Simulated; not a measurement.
**Polarisability and absorbance of two-dimensional CdH2SO (model structure)**

Wanted: the polarisability per area and the absorbance of a CdH2SO (model structure) sheet. The cell was made here by substitution or stacking, whether or not such a phase is known.

Calculated with an electronic-structure code; DFT, PBE, plane-wave PAW, default files, scalar-relativistic, independent-particle optical response without local fields.

Most raw output is cut from this account.

## Step 1: The starting structure

The cell holds 5 atoms: 1 Cd, 1 S, 1 O and 2 H. Cell: a = 3.881 Å, b = 3.881 Å, c = 33.006 Å, α = 90.0°, β = 90.0°, γ = 120.0°. The O of the upper face replaced by S in a single layer of CdH2O2. Vacuum lies along c. The height across the vacuum is the one that the program set for its solve, not the one typed.

## Step 2: Relaxation

Spectra hang on bond lengths, so the cell is first brought to its minimum.

This step: DFT, PBE, plane-wave PAW, default files, scalar-relativistic, relaxation.

input.yaml

```yaml
crystal:
  lattice:
    - [3.88059981, 0.0, 0.0]
    - [-1.9402999, 3.36069802, 0.0]
    - [0.0, 0.0, 20.16976015]
  atoms:
    - { symbol: Cd, position: [0.33333333, 0.66666667, 0.5] }
    - { symbol: S, position: [0.0, 0.0, 0.56114356] }
    - { symbol: O, position: [0.66666667, 0.33333333, 0.43885644] }
    - { symbol: H, position: [0.0, 0.0, 0.61410086] }
    - { symbol: H, position: [0.66666667, 0.33333333, 0.38589914] }
  periodic: [true, true, false]
kpoints:
  mp_grid: { grid: [8, 8, 1] }
scf:
  occupations: { method: fermi_dirac, width: 0.05 }
hamiltonian:
  xc: pbe
  pseudopotentials: { kind: paw }
output:
  forces: true
  stress: true
relax:
  f_tol: 0.02
  max_steps: 50
  cell: {}
```

The run is started by

```
dft run input.yaml --threads 4 --pin off --max-ram 8192MiB --backend cpu --events-out ev --progress --plain --runs-dir out
```

Wall time 14 s (4 threads of Intel Xeon Platinum 8488C (Sapphire Rapids), shared host); peak memory 0.78 GiB.

With the open boundary the program solves in a cell lengthened to 33.0 Å along the normal; volumes below are of that cell.

Step by step:

| step | energy less that of the first step (eV) | largest force component (eV/Å) | volume (Å³) |
| --- | --- | --- | --- |
| 1 | 0.0000 | 15.3948 | 430.44 |
| 2 | -1.6065 | 5.1591 | 433.06 |
| 3 | -1.8948 | 2.1847 | 428.18 |
| 4 | -1.9709 | 0.2022 | 434.18 |
| 5 | -1.9744 | 0.0490 | 437.42 |
| 6 | -1.9743 | 0.0345 | 439.36 |
| 7 | -1.9741 | 0.0117 | 440.32 |
| 8* | -1.9775 | 0.0117 | 440.32 |

Relaxation steps marked * repeat the geometry before them on a plane-wave basis chosen anew for their cell, so energy and pressure can jump there.

Forces are held to the 6 operations that the run works with; a distortion that breaks them can't arise in this run.

| cell as run | before | after | change |
| --- | --- | --- | --- |
| a (Å) | 3.881 | 3.925 | +1.1 % |
| b (Å) | 3.881 | 3.925 | +1.1 % |

The atoms that moved most (Å, along periodic axes as changes of fractional coordinates times the final cell, across vacuum about the mean position):

| atom | dx | dy | dz | length |
| --- | --- | --- | --- | --- |
| Cd1 | 0.000 | 0.000 | -0.188 | 0.188 |
| H4 | 0.000 | 0.000 | 0.168 | 0.168 |
| H5 | 0.000 | 0.000 | 0.115 | 0.115 |
| S2 | 0.000 | 0.000 | -0.114 | 0.114 |
| O3 | 0.000 | 0.000 | 0.019 | 0.019 |

The relaxed structure:

```xyz
5
Lattice="3.9249 0.0000 0.0000 -1.9624 3.3990 0.0000 0.0000 0.0000 33.0055" Properties=species:S:1:pos:R:3
Cd    0.0000    2.2660    9.8967
S     0.0000    0.0000   11.2042
O     1.9624    1.1330    8.8707
H     0.0000    0.0000   12.5542
H     1.9624    1.1330    7.8986
```

The relaxation ends with a largest force component of 0.012 eV/Å.

## Step 3: Ground state and bands

First the ground state: is it a metal or has it a gap?

This step: DFT, PBE, plane-wave PAW, default files, scalar-relativistic, ground state.

input.yaml

```yaml
crystal:
  lattice:
    - [3.9248797561, -2.9e-09, 0.0]
    - [-1.9624398755, 3.3990455771, 0.0]
    - [0.0, 0.0, 33.0055479164]
  atoms:
    - { symbol: Cd, position: [0.3333333333, 0.6666666667, 0.2998494674] }
    - { symbol: S, position: [0.0, 0.0, 0.3394626511] }
    - { symbol: O, position: [0.6666666667, 0.3333333333, 0.268765201] }
    - { symbol: H, position: [0.0, 0.0, 0.3803656861] }
    - { symbol: H, position: [0.6666666667, 0.3333333333, 0.2393122827] }
  periodic: [true, true, false]
kpoints:
  mp_grid: { grid: [8, 8, 1] }
  band_path:
    path:
      - [0.0, 0.0, 0.0]
      - [0.5, 0.0, 0.0]
      - [0.33333333, 0.33333333, 0.0]
      - [0.0, 0.0, 0.0]
    npoints: 20
scf:
  occupations: { method: fermi_dirac, width: 0.05 }
  n_extra_bands: 9
hamiltonian:
  xc: pbe
  pseudopotentials: { kind: paw }
output:
  forces: true
  stress: true
  populations: true
  write_bands: true
  write_density: true
  write_potential: true
  elf: true
  volumetric_format: npy
```

Elapsed: 8.4 s, on 4 threads; peak memory 0.96 GiB.

This step gave:

```
free energy                  : -9756.0676 eV
Fermi energy                 : -3.447 eV
gap by band count            : 1.531 eV
electrons                    : 34
symmetry operations          : 6
gap on the path              : 1.531 eV
least direct gap on the path : 1.531 eV
```

There is a gap, 1.53 eV on the path, so no carriers' term is needed. The cell is left with forces up to 0.01 eV/Å after its relaxation.

The electronic bands at the labelled points (eV, zero at the Fermi level; v1 is the highest filled band, c1 the lowest empty one):

| point | v4 | v3 | v2 | v1 | c1 | c2 | c3 | c4 |
| --- | --- | --- | --- | --- | --- | --- | --- | --- |
| Γ | -2.33 | -2.33 | -0.80 | -0.80 | 0.73 | 2.62 | 3.23 | 3.58 |
| halfway | -3.32 | -2.65 | -2.16 | -0.96 | 1.98 | 3.33 | 3.81 | 4.24 |
| M | -3.79 | -3.17 | -3.01 | -1.04 | 3.06 | 3.95 | 4.83 | 5.33 |
| halfway | -4.24 | -3.02 | -2.75 | -1.56 | 3.39 | 4.18 | 5.06 | 5.56 |
| K | -4.63 | -2.71 | -2.55 | -2.23 | 3.74 | 4.39 | 5.18 | 6.18 |
| halfway | -3.52 | -2.95 | -2.01 | -1.28 | 2.29 | 3.56 | 3.94 | 4.49 |
| Γ | -2.33 | -2.33 | -0.80 | -0.80 | 0.73 | 2.62 | 3.23 | 3.58 |

ELF in the ca plane at fractional y = 0.333, with atoms of O and H within 0.2 Å of it. It is the smooth field of the valence electrons, not physical close to the nuclei.

Values, 6 rows by 16 columns, each cell a mean:
```
0.00 0.00 0.00 0.00 0.12 0.39 0.62 0.19 0.23 0.20 0.04 0.01 0.00 0.00 0.00 0.00
0.00 0.00 0.00 0.01 0.40 0.90 0.67 0.42 0.03 0.02 0.00 0.00 0.00 0.00 0.00 0.00
0.00 0.00 0.00 0.01 0.33 0.80 0.74 0.38 0.04 0.04 0.01 0.00 0.00 0.00 0.00 0.00
0.00 0.00 0.00 0.00 0.06 0.23 0.43 0.13 0.34 0.31 0.08 0.01 0.00 0.00 0.00 0.00
0.00 0.00 0.00 0.00 0.00 0.03 0.08 0.13 0.55 0.55 0.24 0.05 0.00 0.00 0.00 0.00
0.00 0.00 0.00 0.00 0.01 0.05 0.10 0.12 0.52 0.51 0.21 0.04 0.00 0.00 0.00 0.00
```
Atoms in or near the plane, at fractional coordinates: O at (0.27, 0.67), H at (0.24, 0.67).

Valence density in the ca plane at fractional y = 0.333, with atoms of O and H within 0.2 Å of it. It is the smooth field of the valence electrons, not physical close to the nuclei.

Ten steps, logarithmic in the rise over the least value, from '0' (0.0 e/Å³) to '9' (6.3 e/Å³), each cell a mean:
```
00000000000000000012333222222100000000000000
00000000000000000235675311111000000000000000
00000000000000001367998420000000000000000000
00000000000000001467998520000000000000000000
00000000000000000245776311110000000000000000
00000000000000000012443221221100000000000000
00000000000000000001122223332210000000000000
00000000000000000000112333443211000000000000
00000000000000000000112333443211000000000000
00000000000000000001122233333210000000000000
```
Atoms in or near the plane, at fractional coordinates: O at (0.27, 0.67), H at (0.24, 0.67).

## Step 4: Spectrum

The spectrum is a sum over vertical transitions between filled and empty bands at the fixed density, so many empty bands are needed.

This step: DFT, PBE, plane-wave PAW, default files, scalar-relativistic, independent-particle optical response without local fields.

input.yaml, the sections that differ from step 3:

```yaml
kpoints:
  mp_grid: { grid: [8, 8, 1] }
scf:
  occupations: { method: fixed }
output:
  optics:
    e_range: [0, 15]
    de: 0.05
    sigma: 0.1
    nscf_kmesh: { grid: [12, 12, 1] }
    bands: { spectra_wanted_up_to: 15 }
# crystal, hamiltonian: as in step 3
```

Run time: 38 s. Hardware: 4 threads; peak memory 1.6 GiB; 2.4 min of CPU time.

Numbers from this step:

```
static polarisability along x                         : 1.518 Å
onset (0.5 % absorbance, or the direct gap if higher) : 2.976 eV
strongest absorbance peak                             : 6.041 eV
peak absorbance                                       : 10.84 %
least direct gap on the mesh                          : 1.531 eV
bands summed                                          : 95
spectra valid up to                                   : 19.85 eV
program's estimate of the k-sum error in Im epsilon   : 0.11 %
electrons in the f-sum                                : 13.55
```

The absorbance of the free sheet, E ∥ x or y has structure finer than the step of the table below, so its rows give means over 0.5 eV, whole bins alone (the curve runs from 0 to 15 eV). Peaks (eV: height): 6.05: 10.8, 7.90: 7.79, 8.45: 9.64, 11.05: 6.87, 12.05: 6.64, 13.55: 6.22.

The absorbance of the free sheet, E ∥ x or y by photon energy; means over each step:

| photon energy (eV) | absorbance of the free sheet, E ∥ x or y (%) |
| --- | --- |
| 1.0 | 0 |
| 1.5 | 0.140 |
| 2.0 | 0.259 |
| 2.5 | 0.252 |
| 3.0 | 0.929 |
| 3.5 | 2.11 |
| 4.0 | 2.01 |
| 4.5 | 2.72 |
| 5.0 | 5.99 |
| 5.5 | 6.08 |
| 6.0 | 9.10 |
| 6.5 | 7.39 |
| 7.0 | 6.49 |
| 7.5 | 5.78 |
| 8.0 | 6.71 |
| 8.5 | 8.88 |
| 9.0 | 7.71 |
| 9.5 | 6.54 |
| 10.0 | 4.67 |
| 10.5 | 5.50 |
| 11.0 | 6.33 |
| 11.5 | 5.22 |
| 12.0 | 5.75 |
| 12.5 | 4.86 |
| 13.0 | 4.73 |
| 13.5 | 5.49 |
| 14.0 | 3.75 |
| 14.5 | 4.43 |

The Im polarisability per area, E ∥ x or y has structure finer than the step of the table below, so its rows give means over 0.5 eV, whole bins alone (the curve runs from 0 to 15 eV). Peaks (eV: height): 4.95: 2.21, 6.05: 3.16, 7.90: 1.68, 8.45: 1.99.

Im polarisability per area, E ∥ x or y against photon energy; means over each step:

| photon energy (eV) | Im polarisability per area, E ∥ x or y (Å) |
| --- | --- |
| 1.0 | 0 |
| 1.5 | 0.136 |
| 2.0 | 0.206 |
| 2.5 | 0.159 |
| 3.0 | 0.478 |
| 3.5 | 0.966 |
| 4.0 | 0.807 |
| 4.5 | 0.970 |
| 5.0 | 2.01 |
| 5.5 | 1.85 |
| 6.0 | 2.63 |
| 6.5 | 1.93 |
| 7.0 | 1.56 |
| 7.5 | 1.29 |
| 8.0 | 1.42 |
| 8.5 | 1.81 |
| 9.0 | 1.46 |
| 9.5 | 1.16 |
| 10.0 | 0.769 |
| 10.5 | 0.872 |
| 11.0 | 0.966 |
| 11.5 | 0.752 |
| 12.0 | 0.801 |
| 12.5 | 0.642 |
| 13.0 | 0.601 |
| 13.5 | 0.677 |
| 14.0 | 0.438 |
| 14.5 | 0.503 |

Re polarisability per area, E ∥ x or y against photon energy:

| photon energy (eV) | Re polarisability per area, E ∥ x or y (Å) |
| --- | --- |
| 0.0 | 1.52 |
| 0.5 | 1.53 |
| 1.0 | 1.60 |
| 1.5 | 1.85 |
| 2.0 | 1.64 |
| 2.5 | 1.79 |
| 3.0 | 2.43 |
| 3.5 | 1.82 |
| 4.0 | 1.80 |
| 4.5 | 2.36 |
| 5.0 | 1.63 |
| 5.5 | 1.59 |
| 6.0 | 1.07 |
| 6.5 | 0.254 |
| 7.0 | 2.6e-4 |
| 7.5 | 0.208 |
| 8.0 | 0.0412 |
| 8.5 | -0.0295 |
| 9.0 | -0.445 |
| 9.5 | -0.505 |
| 10.0 | -0.228 |
| 10.5 | -0.255 |
| 11.0 | -0.219 |
| 11.5 | -0.216 |
| 12.0 | -0.244 |
| 12.5 | -0.308 |
| 13.0 | -0.227 |
| 13.5 | -0.264 |
| 14.0 | -0.321 |
| 14.5 | -0.216 |
| 15.0 | -0.254 |

## Step 5: Static response with local fields

Perturbation theory gives the static response with local fields and the functional's kernel, and it needs no empty bands.

This step: DFT, PBE, plane-wave PAW, default files, scalar-relativistic, static field response by perturbation theory with local fields.

input.yaml: that of step 4 with these lines changed.

```diff
@@ -19,8 +19,2 @@
   pseudopotentials: { kind: paw }
-output:
-  optics:
-    e_range: [0, 15]
-    de: 0.05
-    sigma: 0.1
-    nscf_kmesh: { grid: [12, 12, 1] }
-    bands: { spectra_wanted_up_to: 15 }
+dielectric: {}
```

Elapsed: 38 s, on 4 threads; peak memory 1.6 GiB.

Read-outs, printed or worked out from the files:

| Item | Value |
| --- | --- |
| static polarisability along x | 1.452 Å |

Polarisability per area with local fields (Å):

```
1.45 0.00 0.00
0.00 1.45 0.00
0.00 0.00 0.32
```

Diagonal elements. Born, by row:

| atom | Z*xx (e) | Z*yy (e) | Z*zz (e) |
| --- | --- | --- | --- |
| Cd1 | 2.622 | 2.622 | 0.507 |
| S2 | -1.08 | -1.08 | -0.202 |
| O3 | -1.589 | -1.589 | -0.333 |
| H4 | -0.145 | -0.145 | 0.01 |
| H5 | 0.192 | 0.192 | 0.018 |

The principal values of the polarisability per area with local fields are 0.32, 1.45 and 1.45 Å.

## Step 6: What came out

| Item | Value |
| --- | --- |
| gap on the path | 1.53 eV |
| least direct gap on the path | 1.53 eV |
| static polarisability along x | 1.52 Å |
| onset (0.5 % absorbance, or the direct gap if higher) | 2.98 eV |
| strongest absorbance peak | 6.04 eV |
| peak absorbance | 10.8 % |
| static polarisability along x (static response with local fields) | 1.45 Å |

What this shows: At this level (PBE, independent particles) the CdH2SO sheet has a static in-plane polarisability of 1.52 Å (1.45 Å with local fields) and absorbs 0.2 % of green light at normal incidence. The gap on the path is direct, 1.53 eV. The absorbance passes 0.5 % only at 2.98 eV, 1.44 eV above the least direct gap: the lowest transitions are weak or forbidden for this polarisation, or few states take part. In the base run the highest peak of the absorbance is 10.8 % of normally incident light, at 6.04 eV (E ∥ x, up to 15 eV). With local fields and the functional's kernel the static response is 1.45 against 1.52 for independent particles (-4 %). In the base spectrum excitons and phonon-assisted transitions are missing, and so are local fields; PBE gaps are as a rule too small, which pulls the onset down and the polarisability up. In the base run ε includes the program's bounded estimate of what the bands above those summed add. In the base run the cell is 33.0 Å high, and the in-plane polarisability is (ε − 1) times that height over 4π; a run in another cell uses its own height.

[Logs are printed without paths, hosts, clocks, repeated set-up lines and the standing remarks that a program may print on its own settings, such as how far it seeks lower states.]

[Hosts, paths, dates, database ids (printed as entryN), source tags and the programs' standing remarks are cut or masked in the printed files.]
